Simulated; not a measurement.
**Magnetocrystalline anisotropy of EuCd2P2**

Aim: the direction that the moments of EuCd2P2 prefer, and how far the answer is converged.

Program: an electronic-structure code. Level of theory: PBEsol with U = 6 eV on Eu f; plane-wave spin-polarised DFT, collinear, default PAW files, self-consistent single point. Results are calculated unless marked as measured.

## 1. The starting structure

The structure is trigonal, space group P-3m1 (No. 164). The conventional cell has a = 4.340 Å, b = 4.340 Å, c = 7.133 Å, α = 90.00°, β = 90.00°, γ = 120.00°. Eu has 6 P at 3.06 Å nearest. Cd has 4 P at 2.64 to 2.79 Å nearest. Nearest to P lie 4 Cd at 2.64 to 2.79 Å and 3 Eu at 3.06 Å. Farther neighbours are not listed.

## 2. The magnetic state

The anisotropy is taken about the ferromagnetic state from the start «ferro +», the lowest with moments of 2 typed orders that finished; other orders were not tried. Wavevectors q are in fractions of the reciprocal vectors of the smallest cell of the crystal, not of the conventional one.

input.yaml

```yaml
crystal:
  lattice:
    - [4.3397285508, 0.0, 0.0]
    - [-2.1698642754, 3.7583151705, 0.0]
    - [0.0, 0.0, 7.13261692]
  atoms:
    - { symbol: Eu, position: [0.0, 0.0, 0.0], spin: 7.0 }
    - { symbol: Cd, position: [0.66666667, 0.33333333, 0.36159118] }
    - { symbol: Cd, position: [0.33333333, 0.66666667, 0.63840882] }
    - { symbol: P, position: [0.66666667, 0.33333333, 0.75297234] }
    - { symbol: P, position: [0.33333333, 0.66666667, 0.24702766] }
magnetization:
  spin_polarized: true
kpoints:
  mp_grid: { grid: [12, 12, 6] }
hamiltonian:
  xc: pbesol
  hubbard: { sites: [{ species: Eu, l: f, u_eff: 6.0 }] }
scf:
  occupations: { method: fermi_dirac, width: 0.1 }
  lower_state_search: "off"
checkpoint:
  write: ground.run
  compress: false
  write_wavefunctions: false
  write_every: 100000
```

On the command line:

```
dft run input.yaml --threads 4 --pin off --max-ram 8192MiB --backend cpu --events-out ev --progress --plain --runs-dir out
```

Numbers of over 12 decimals in the logs are rounded to 6 here.

The log of the run:

```text
Eu: projections on atomic orbitals take those of the free atom [Kr 4d10] 4f7 5s2 5p6 5d0 6s2, of charge +0.00 (hamiltonian.pseudopotentials.projection_atoms); the dataset's partial waves leave at most 1.0e-3 of an orbital's norm unspanned inside its sphere
Cd: projections on atomic orbitals take those of the free atom [Ar 3d10] 4s2 4p6 4d10 5s2, of charge +0.00 (hamiltonian.pseudopotentials.projection_atoms); the dataset's partial waves leave at most 1.3e-5 of an orbital's norm unspanned inside its sphere
P: projections on atomic orbitals take those of the free atom [Ne] 3s2 3p3, of charge +0.00 (hamiltonian.pseudopotentials.projection_atoms); the dataset's partial waves leave at most 1.0e-7 of an orbital's norm unspanned inside its sphere
Engine: dft, aarch64-unknown-linux-gnu
Pseudopotentials: kind: paw
Pseudopotential: Eu, paw, valence charge 17, recommended cutoff 420 eV (normal), Eu.paw
Pseudopotential: Cd, paw, valence charge 20, recommended cutoff 420 eV (normal), Cd.paw
Pseudopotential: P, paw, valence charge 5, recommended cutoff 420 eV (normal), P.paw
Functional definition: PBEsol
  exchange = pbesol_x
  correlation = pbesol_c
Crystal: 5 atoms, lattice volume = 116.333 Å³
Basis set: ecut = 420 eV, 2273 PW (Γ)
Bands: 45, of which v1, the nominal top of the filled ones, is band 34 counted from 1 (33 counted from 0)
Symmetry: 12 space group operations
Space group: P-3m1 (ITA 164), of the structure as read, at distance tolerance 4.9e-5 Å
Magnetic group: BNS 164.85 (UNI 1315), of the structure as read, at distance tolerance 4.9e-5 Å
k-points: 100 of 864
Non-local potential: Eu, projectors of the file, l = 0: 3, l = 1: 2, l = 2: 2, l = 3: 3
Non-local potential: Cd, projectors of the file, l = 0: 3, l = 1: 2, l = 2: 2, l = 3: 1
Non-local potential: P, projectors of the file, l = 0: 2, l = 1: 2, l = 2: 2
PAW form: soft (Blöchl's): semilocal exchange-correlation on the pseudo side does not see the compensation charge
PAW frozen core: Eu, regenerated for the run's functional, and the local potential with it (the file was generated under x = pbe(κ = 0.804, μ = 0.219515), c = pbe(β = 0.066725))
PAW frozen core: Cd, regenerated for the run's functional, and the local potential with it (the file was generated under x = pbe(κ = 0.804, μ = 0.219515), c = pbe(β = 0.066725))
PAW frozen core: P, regenerated for the run's functional, and the local potential with it (the file was generated under x = pbe(κ = 0.804, μ = 0.219515), c = pbe(β = 0.066725))
PAW one-centre angular grid: Eu, 590 points (default); XC on 64 Gauss nodes
PAW one-centre angular grid: Cd, 590 points (default); XC on 64 Gauss nodes
PAW one-centre angular grid: P, 110 points (default); XC on 64 Gauss nodes
Initial density: superposition of atomic densities (chi_scale 0.1, normalization cell)
Starting moments: Σ|m| = 7 μB on 1 of 5 sites
Initial wavefunctions: pseudopotential atomic-orbital guess
Functional: x = pbesol(κ = 0.804, μ = 0.123457), c = pbesol(β = 0.046)
SCF iter   1: F=—  HF=-26515.561128 eV  |F-HF|=—  |Δ(HF+E_count)|=         —  Δρ=1.91e-1 (↑1.91e-1 ↓1.45e-1)  dr2=1.02e1  dr2_m=2.96e1  M=7.001 μB ∫|m|=7.561 μB  β_m=1.00  ethr=3.10e-3  ⟨swp⟩=6.6  Hψ=33238  notcnv=0
preconditioner: auto → Resta (q_TF=auto, 2.489 Å⁻¹)  ε∞=5.9  [insulator: Δε(μ)=0.626 eV  Ē_g=10.840 eV  σ=0.100 eV  W_gap=0.92  n_scr=34 (ndim 8)  ℏωp=24.1 eV  f_vac=0.010  D(μ)=0.02/eV (n_scr^D=0)  ε∞_Penn≈5.9]
spin=Collinear: Resta preconditioning applied to the charge; magnetization (m = ρ↑ − ρ↓) channel mixes plain (no charge-response kernel on spin).
SCF iter   2: F=—  HF=-26507.885844 eV  |F-HF|=—  |Δ(HF+E_count)|=    7.68e0  Δρ=3.47e-2 (↑3.47e-2 ↓1.84e-2)  dr2=3.25e0  dr2_m=5.21e-1  M=7.000 μB ∫|m|=7.316 μB  β_m=1.00  ethr=3.10e-3  ⟨swp⟩=3.1  Hψ=20846  notcnv=0  defer=779
SCF iter   3: F=—  HF=-26510.394279 eV  |F-HF|=—  |Δ(HF+E_count)|=    2.51e0  Δρ=7.60e-3 (↑7.60e-3 ↓6.41e-3)  dr2=2.51e-1  dr2_m=4.76e-3  M=7.000 μB ∫|m|=7.209 μB  β_m=1.00  ethr=3.10e-3  ⟨swp⟩=3.4  Hψ=18541  notcnv=0  defer=714
SCF iter   4: F=—  HF=-26512.713726 eV  |F-HF|=—  |Δ(HF+E_count)|=    2.32e0  Δρ=3.95e-3 (↑3.53e-3 ↓3.95e-3)  dr2=5.75e-2  dr2_m=2.10e-3  M=7.000 μB ∫|m|=7.192 μB  β_m=1.00  ethr=3.75e-4  ⟨swp⟩=3.0  Hψ=18011  notcnv=0  defer=684
SCF iter   5: F=—  HF=-26514.270325 eV  |F-HF|=—  |Δ(HF+E_count)|=    1.56e0  Δρ=2.17e-3 (↑2.17e-3 ↓2.15e-3)  dr2=5.25e-3  dr2_m=3.80e-3  M=6.999 μB ∫|m|=7.175 μB  β_m=0.30  ethr=8.58e-5  ⟨swp⟩=2.5  Hψ=15332  notcnv=0  defer=684
Mixer restart at iter 5: flushing history
spin-set hold released at iteration 5 (site moments contracting): the magnetisation degrees of freedom join the quasi-Newton model from the next iteration; the mixer history was flushed
SCF iter   6: F=—  HF=-26514.914861 eV  |F-HF|=—  |Δ(HF+E_count)|=   6.45e-1  Δρ=2.53e-3 (↑1.68e-3 ↓2.53e-3)  dr2=3.62e-3  dr2_m=4.20e-3  M=7.000 μB ∫|m|=7.172 μB  β_m=0.65  ethr=7.84e-6  ⟨swp⟩=2.5  Hψ=15127  notcnv=0  defer=682
SCF iter   7: F=—  HF=-26515.531003 eV  |F-HF|=—  |Δ(HF+E_count)|=   6.16e-1  Δρ=3.28e-3 (↑3.28e-3 ↓7.64e-4)  dr2=6.24e-3  dr2_m=4.28e-3  M=6.999 μB ∫|m|=7.159 μB  β_m=0.58  ethr=5.41e-6  ⟨swp⟩=3.0  Hψ=19466  notcnv=0  defer=681
SCF iter   8: F=—  HF=-26515.528351 eV  |F-HF|=—  |Δ(HF+E_count)|=   2.65e-3  Δρ=6.82e-4 (↑6.81e-4 ↓6.82e-4)  dr2=1.85e-4  dr2_m=4.73e-4  M=7.000 μB ∫|m|=7.165 μB  β_m=0.70  ethr=5.41e-6  ⟨swp⟩=2.0  Hψ=14476  notcnv=0  defer=681
SCF iter   9: F=—  HF=-26515.529074 eV  |F-HF|=—  |Δ(HF+E_count)|=   7.23e-4  Δρ=2.95e-4 (↑2.95e-4 ↓1.93e-4)  dr2=6.53e-5  dr2_m=5.58e-5  M=7.000 μB ∫|m|=7.165 μB  β_m=0.83  ethr=2.77e-7  ⟨swp⟩=2.5  Hψ=14320  notcnv=0  defer=681
SCF iter  10: F=—  HF=-26515.529117 eV  |F-HF|=—  |Δ(HF+E_count)|=   4.32e-5  Δρ=5.00e-5 (↑4.64e-5 ↓5.00e-5)  dr2=1.37e-5  dr2_m=1.20e-7  M=7.000 μB ∫|m|=7.166 μB  β_m=0.88  ethr=9.75e-8  ⟨swp⟩=2.0  Hψ=13404  notcnv=0  defer=681
SCF iter  11: F=—  HF=-26515.529121 eV  |F-HF|=—  |Δ(HF+E_count)|=   4.39e-6  Δρ=2.17e-5 (↑2.17e-5 ↓2.15e-5)  dr2=3.72e-6  dr2_m=4.64e-9  M=7.000 μB ∫|m|=7.166 μB  β_m=0.94  ethr=2.04e-8  ⟨swp⟩=2.0  Hψ=13524  notcnv=0  defer=681
SCF iter  12: F=—  HF=-26515.529123 eV  |F-HF|=—  |Δ(HF+E_count)|=   2.11e-6  Δρ=5.20e-6 (↑5.20e-6 ↓4.13e-6)  dr2=1.65e-7  dr2_m=1.29e-9  M=7.000 μB ∫|m|=7.166 μB  β_m=0.97  ethr=5.56e-9  ⟨swp⟩=2.0  Hψ=12374  notcnv=0  defer=681
SCF iter  13: F=-26515.529124 eV  HF=-26515.529124 eV  |F-HF|=5.22e-9  |Δ(HF+E_count)|=   1.20e-7  Δρ=1.39e-6 (↑1.39e-6 ↓1.28e-6)  dr2=1.10e-8  dr2_m=8.21e-10  M=7.000 μB ∫|m|=7.166 μB  ethr=1.49e-10  ⟨swp⟩=12.9  Hψ=39538  notcnv=0
SCF 1 converged in 13 iterations: F = -26515.529124 eV  dr2 = 1.10e-8
[...]
SCF converged after 13 iterations
Magnetization: 6.9995 μB (36.9998 up, 30.0002 down)
Absolute magnetization: 7.1680 μB (∫|ρ↑−ρ↓|, with the PAW one-centre terms)
Spin contamination: 0.0129 ħ² per cell (⟨S²⟩ above its minimum at these occupations)
Per-site moments (μB) at R_I (Å): [(6.875315, 1.263505), (-0.00335828, 1.087113), (-0.00335828, 1.087113), (-0.027961, 1.087113), (-0.027961, 1.087113)]
Free energy (F): -26515.529124 eV
Harris-Foulkes:  -26515.529124 eV  (|F-HF|=5.22e-9)
Internal energy: -26515.527796 eV  (E = F + TS)
E sigma→0 (E₀):  -26515.528460 eV
Entropy (-TS):   -0.001327 eV (-0.265 meV/atom)
Fermi energy:    10.981846 eV
--- Per-component energies (eV) ---
  E_band       = -902.752587
  E_kinetic    = 1499.123264
  E_local      = -9478.280836  (includes V_loc(G=0)·N_el)
  E_nonlocal   = 621.906445
  E_hartree    = 4280.762467
  E_xc         = -648.724355
  E_vxc        = -765.751826  (∫ρ·V_xc dr)
  E_hubbard    = 0.137569  (on-site DFT+U / exact-exchange correction)
  E_vhub       = -20.671432  (the Hubbard potential's part of the band-sum identity)
  E_paw        = -15425.130891  (= ΣΔE_a)
  E_vpaw       = -1320.599745  (= ΣTr[D̂ρ^β])
  E_aug_tail   = 0.000029  (compensation charges beyond the density's cutoff)
  E_ewald      = -7366.684432
  E_core_change = 1.362943  (= ΣΔE_core)
  E_smearing   = -0.001327  (= −TS)
  E_closure    = 0.000000  (closes the sum)
  Σ components = -26515.529124   (vs F -26515.529124, Δ=0.00e0)
Occupation matrices written to <dir>
```

Wall time 23 s (4 threads of Arm Neoverse V2, shared host); peak memory 1.1 GiB; 78 s of CPU time.

The column dr2 measures how far the density is from self-consistency, as an energy; F and HF (Harris–Foulkes) agree once it is small.

Site moment by atom:

```tsv
atom	site moment (μB)
Eu1	6.88
Cd2	0.00
Cd3	0.00
P4	-0.03
P5	-0.03
```

## 3. Anisotropy on a 8×8×4 mesh

Without spin–orbit coupling the computed energy does not depend on the moments' direction. This run adds it in second variation and turns the moments along several directions.

input.yaml, the sections that differ from step 2:

```yaml
crystal:
  lattice:
    - [4.3397285508, 0.0, 0.0]
    - [-2.1698642754, 3.7583151705, 0.0]
    - [0.0, 0.0, 7.13261692]
  atoms:
    - { symbol: Eu, position: [0.0, 0.0, 0.0], spin: 6.9 }
    - { symbol: Cd, position: [0.66666667, 0.33333333, 0.36159118] }
    - { symbol: Cd, position: [0.33333333, 0.66666667, 0.63840882] }
    - { symbol: P, position: [0.66666667, 0.33333333, 0.75297234] }
    - { symbol: P, position: [0.33333333, 0.66666667, 0.24702766] }
output:
  eigenstates:
    nscf_kmesh: { grid: [8, 8, 4] }
    top_band: c102
    magnetocrystalline_anisotropy: {}
checkpoint:
  read: ground.run
# magnetization, kpoints, hamiltonian, scf: as in step 2
```

The log of the run:

```text
Warning: checkpoint.read: spin seed differs: saved …, current …; the loaded state replaces the seed-built initial guess (but the starting_ns of a DFT+U solve that opens without the state's occupation matrices), so the run may converge into the producing seed's basin, or, where the symmetry group that follows from this deck's starting moments and starting_ns does not hold the saved magnetisation, lose that magnetisation at its first build. Where atoms have moved since the state was saved, this difference can also decide whether moments are moved with them. A self-consistent run of this deck without the state starts from its starting moments and, under a DFT+U term, its starting_ns
[...]
Crystal: 5 atoms, lattice volume = 116.333 Å³
Basis set: ecut = 420 eV, 2273 PW (Γ)
Bands: 45, of which v1, the nominal top of the filled ones, is band 34 counted from 1 (33 counted from 0)
[... 1 set-up line left out ...]
[...]
k-points: 100 of 864
[...]
Stability of the state it starts from, as read at its close in the collinear treatment: not read negative (Ritz values of 1 − χ₀K, real part plus size of imaginary part, from 0.92 to 0.97, by its mixing steps under the symmetry group of the SCF that read it); its run was given moments
Starting moments: Σ|m| = 6.9 μB on 1 of 5 sites; this step starts from the density that it was given
[...]
iter 1 solved again at ethr=2.48e-7 eV; its pass at ethr=3.10e-3 eV (dr2=1.66e-4 eV) is discarded
SCF iter   1: F=—  HF=-26515.529129 eV  |F-HF|=—  |Δ(HF+E_count)|=         —  Δρ=1.54e-6 (↑1.54e-6 ↓1.39e-6)  dr2=1.06e-8  dr2_m=1.17e-9  M=7.000 μB ∫|m|=7.166 μB  β_m=0.30  ethr=2.48e-7  ⟨swp⟩=3.9  Hψ=63981  notcnv=0
eigensolver tolerance schedule: the retry pair's looser diagonalisation over-reported the residual by 15632.00 of it (diagonalisation noise at an unbounded share of the residual, at the tolerance the schedule requests for it); recorded, not acted on — ethr = c·dr2/N_el stays at c = 1.0e-1
[...]
SCF iter   2: F=—  HF=-26515.529124 eV  |F-HF|=—  |Δ(HF+E_count)|=   5.30e-6  Δρ=9.59e-7 (↑9.43e-7 ↓9.59e-7)  dr2=7.31e-9  dr2_m=3.00e-10  M=7.000 μB ∫|m|=7.166 μB  β_m=0.53  ethr=1.58e-11  ⟨swp⟩=10.6  Hψ=45423  notcnv=0
SCF iter   3: F=-26515.529124 eV  HF=-26515.529124 eV  |F-HF|=1.30e-9  |Δ(HF+E_count)|=   4.55e-9  Δρ=9.24e-7 (↑9.24e-7 ↓4.90e-7)  dr2=2.70e-9  dr2_m=2.34e-10  M=7.000 μB ∫|m|=7.166 μB  ethr=1.09e-11  ⟨swp⟩=1.1  Hψ=22158  notcnv=0
SCF 1 converged in 3 iterations: F = -26515.529124 eV  dr2 = 2.70e-9
[...]
NSCF: frozen V_eff on 35 k-points
Magnetocrystalline anisotropy: 0 of 35 k-points coupled
Magnetocrystalline anisotropy: 35 of 35 k-points coupled
WARN: output.eigenstates.magnetocrystalline_anisotropy: its error can be most of it. The directions' energies differ by 7.47e-5 eV, and taking the induced magnetisation to first order in the spin–orbit coupling leaves an estimated error of 1.04e-4 eV. Compare self-consistent runs with magnetization.spin_orbit
SCF converged after 3 iterations
Magnetization: 6.9995 μB (36.9998 up, 30.0002 down)
Absolute magnetization: 7.1680 μB (∫|ρ↑−ρ↓|, with the PAW one-centre terms)
[...]
Per-site moments (μB) at R_I (Å): [(6.875317, 1.263505), (-0.0033587, 1.087113), (-0.0033587, 1.087113), (-0.027960, 1.087113), (-0.027960, 1.087113)]
Free energy (F): -26515.529124 eV
[...]
Internal energy: -26515.527797 eV  (E = F + TS)
E sigma→0 (E₀):  -26515.528460 eV
Entropy (-TS):   -0.001327 eV (-0.265 meV/atom)
Fermi energy:    10.981851 eV
[...]
--- Band table (eV; the first three rows and the last of 200) ---
  k-point 0 ↑: bands = [... 30 lower, 8.8824, 8.9657, 9.0680, 9.0680, 10.7522, 10.7522, 10.7731, 11.1149, ... 7 higher]
  k-point 1 ↑: bands = [... 30 lower, 8.8822, 8.9656, 9.1438, 9.1438, 10.0832, 10.6225, 10.6225, 11.3494, ... 7 higher]
  k-point 2 ↑: bands = [... 30 lower, 8.8827, 8.9656, 9.3090, 9.3090, 9.3628, 10.3593, 10.3593, 11.2650, ... 7 higher]
  k-point 99 ↓: bands = [... 30 lower, 12.8923, 12.8923, 14.6104, 14.6461, 14.6461, 14.8304, 16.3831, 16.3831, ... 7 higher]
Occupation matrices written to <dir>
```

Run time: 66 s. Hardware: 4 threads; peak memory 1.2 GiB; 4.2 min of CPU time.

Numbers from this step:

- free energy: -26515.5291 eV
- gap by band count: 0.3419 eV
- magnetization: 7.000 μB
- symmetry operations: 12
- final state: ferromagnetic
- electrons in the Hubbard shells: 6.982 electrons
- kernel scale: 1.007
- Goldstone residual: 0.009995
- uniaxial constants K1, K2: -0.06904, -0.005662 meV
- K1, K2 by tetrahedra: -0.07002, -0.005874 meV

Force theorem, second variation; meV a cell from the first direction. Anisotropy, by row:

```tsv
x	y	z	energy (meV)	energy tetrahedra (meV)	beyond first order (meV)	on atom Eu1 (meV)	on atom Cd2 (meV)	on atom Cd3 (meV)	on atom P4 (meV)	on atom P5 (meV)
0	0	1	0	0	0.1036	0	0	0	0	0
1	0	0	-0.0747	-0.0759	0.103	-0.03812	-0.01123	-0.01123	-0.00344	-0.00344
0.866	0.5	0	-0.07469	-0.07588	0.103	-0.0381	-0.01123	-0.01123	-0.003441	-0.003441
0.7071	0	0.7071	-0.03594	-0.03648	0.1028	-0.01766	-0.005369	-0.005369	-0.001659	-0.001659
0.6124	0.3535	0.7071	-0.03656	-0.03719	0.1029	-0.0182	-0.005507	-0.005507	-0.001698	-0.001698
```

Energies count from the first direction. A cell here is the cell of the run, with 5 atoms. «Beyond first order» is the run's estimate of what its approximation leaves out. The last columns give the parts found on single atoms, which need not add up to the whole.

The directions spread over 0.0747 meV a cell, the easiest of those tried, (1.00, 0.00, 0.00), lying 90° from the conventional c axis. The largest of the run's measures of uncertainty (scatter between sub-meshes where computed, gap between the sums, terms beyond first order) is 0.104 meV.

## 4. Anisotropy on a 16×16×8 mesh

Differences of this size are sensitive to the sampling, so the pass is repeated on another mesh.

Changes to input.yaml since step 3:

```diff
@@ -23,3 +23,3 @@
   eigenstates:
-    nscf_kmesh: { grid: [8, 8, 4] }
+    nscf_kmesh: { grid: [16, 16, 8] }
     top_band: c102
```

The log of the run:

```text
[...]
Crystal: 5 atoms, lattice volume = 116.333 Å³
Basis set: ecut = 420 eV, 2273 PW (Γ)
Bands: 45, of which v1, the nominal top of the filled ones, is band 34 counted from 1 (33 counted from 0)
[... 1 set-up line left out ...]
[...]
k-points: 100 of 864
[...]
SCF iter   3: F=-26515.529124 eV  HF=-26515.529124 eV  |F-HF|=1.30e-9  |Δ(HF+E_count)|=   4.55e-9  Δρ=9.24e-7 (↑9.24e-7 ↓4.90e-7)  dr2=2.70e-9  dr2_m=2.34e-10  M=7.000 μB ∫|m|=7.166 μB  ethr=1.09e-11  ⟨swp⟩=1.1  Hψ=22158  notcnv=0
SCF 1 converged in 3 iterations: F = -26515.529124 eV  dr2 = 2.70e-9
[...]
Magnetocrystalline anisotropy: 0 of 213 k-points coupled
Magnetocrystalline anisotropy: 56 of 213 k-points coupled
[...]
Magnetocrystalline anisotropy: 213 of 213 k-points coupled
[...]
SCF converged after 3 iterations
Magnetization: 6.9995 μB (36.9998 up, 30.0002 down)
Absolute magnetization: 7.1680 μB (∫|ρ↑−ρ↓|, with the PAW one-centre terms)
[...]
Per-site moments (μB) at R_I (Å): [(6.875317, 1.263505), (-0.0033587, 1.087113), (-0.0033587, 1.087113), (-0.027960, 1.087113), (-0.027960, 1.087113)]
Free energy (F): -26515.529124 eV
[...]
Internal energy: -26515.527797 eV  (E = F + TS)
E sigma→0 (E₀):  -26515.528460 eV
Entropy (-TS):   -0.001327 eV (-0.265 meV/atom)
Fermi energy:    10.981851 eV
[...]
--- Band table (eV; the first three rows and the last of 200) ---
  k-point 0 ↑: bands = [... 30 lower, 8.8824, 8.9657, 9.0680, 9.0680, 10.7522, 10.7522, 10.7731, 11.1149, ... 7 higher]
  k-point 1 ↑: bands = [... 30 lower, 8.8822, 8.9656, 9.1438, 9.1438, 10.0832, 10.6225, 10.6225, 11.3494, ... 7 higher]
  k-point 2 ↑: bands = [... 30 lower, 8.8827, 8.9656, 9.3090, 9.3090, 9.3628, 10.3593, 10.3593, 11.2650, ... 7 higher]
  k-point 99 ↓: bands = [... 30 lower, 12.8923, 12.8923, 14.6104, 14.6461, 14.6461, 14.8304, 16.3831, 16.3831, ... 7 higher]
Occupation matrices written to <dir>
```

Run time: 2.9 min. Hardware: 4 threads; peak memory 3.3 GiB.

Read from the output:

```yaml
free_energy: -26515.5291 eV
gap_by_band_count: 0.3419 eV
magnetization: 7.000 μB
symmetry_operations: 12
final_state: ferromagnetic
electrons_in_the_hubbard_shells: 6.982 electrons
kernel_scale: 1.007
goldstone_residual: 0.009992
uniaxial_constants_k1_k2: -0.07621, -0.005429 meV
k1_k2_by_tetrahedra: -0.07711, -0.005613 meV
```

Force theorem, second variation; meV a cell from the first direction. Anisotropy, by row:

```tsv
x	y	z	energy (meV)	energy tetrahedra (meV)	beyond first order (meV)	spread (meV)	spread tetrahedra (meV)	on atom Eu1 (meV)	on atom Cd2 (meV)	on atom Cd3 (meV)	on atom P4 (meV)	on atom P5 (meV)
0	0	1	0	0	0.1038	0	0	0	0	0	0	0
1	0	0	-0.08165	-0.08272	0.1031	0.01267	0.01393	-0.04367	-0.01191	-0.01191	-0.003451	-0.003451
0.866	0.5	0	-0.08164	-0.08271	0.1031	0.01269	0.01396	-0.04365	-0.01191	-0.01191	-0.003452	-0.003452
0.7071	0	0.7071	-0.03946	-0.03996	0.1029	0.01099	0.01159	-0.02047	-0.005716	-0.005716	-0.001679	-0.001679
0.6124	0.3535	0.7071	-0.04011	-0.04066	0.103	0.01051	0.01124	-0.02106	-0.005853	-0.005853	-0.001709	-0.001709
```

The directions spread over 0.0816 meV a cell, the easiest of those tried, (1.00, 0.00, 0.00), lying 90° from the conventional c axis. The largest of the run's measures of uncertainty (scatter between sub-meshes where computed, gap between the sums, terms beyond first order) is 0.104 meV.

## 5. The meshes together

```tsv
mesh	range of energies (meV a cell)	easiest, from c (°)	time
8×8×4	0.0747	90	66 s
16×16×8	0.0816	90	2.9 min
```

## 6. What came out

```
spread of the directions' energies : 0.0816 meV a cell
largest measure of uncertainty     : 0.104 meV
```

**Reading.** The easy direction is not determined: the directions spread over 0.0816 meV a cell, while its error estimate, its scatter between sub-meshes or the gap between its two sums reaches 0.104 meV. Between the last two meshes the direction of the smeared sum stays and the size goes from 0.0747 to 0.0816 meV.

**Limits.** The dipole–dipole energy is not included. The cell is a computed entry of a database, at its computed volume; whether it is the phase that this substance takes at low temperature was not checked, so the results belong to this structure alone. The program's own search for lower states was off in the run that this rests on. The 4f shell is half filled, so it carries no orbital moment to first order.

[Logs and program files are shortened in this print: banners, set-up blocks, solver, clock and traceback lines can be left out without a mark of their own.]

[Logs are printed without paths, hosts, clocks, repeated set-up lines and the standing remarks that a program may print on its own settings, such as how far it seeks lower states.]

[Hosts, paths, dates, database ids (printed as entryN), source tags and the programs' standing remarks are cut or masked in the printed files.]

[Where a cell is said to come from a database of computed structures, the database is the Materials Project.]
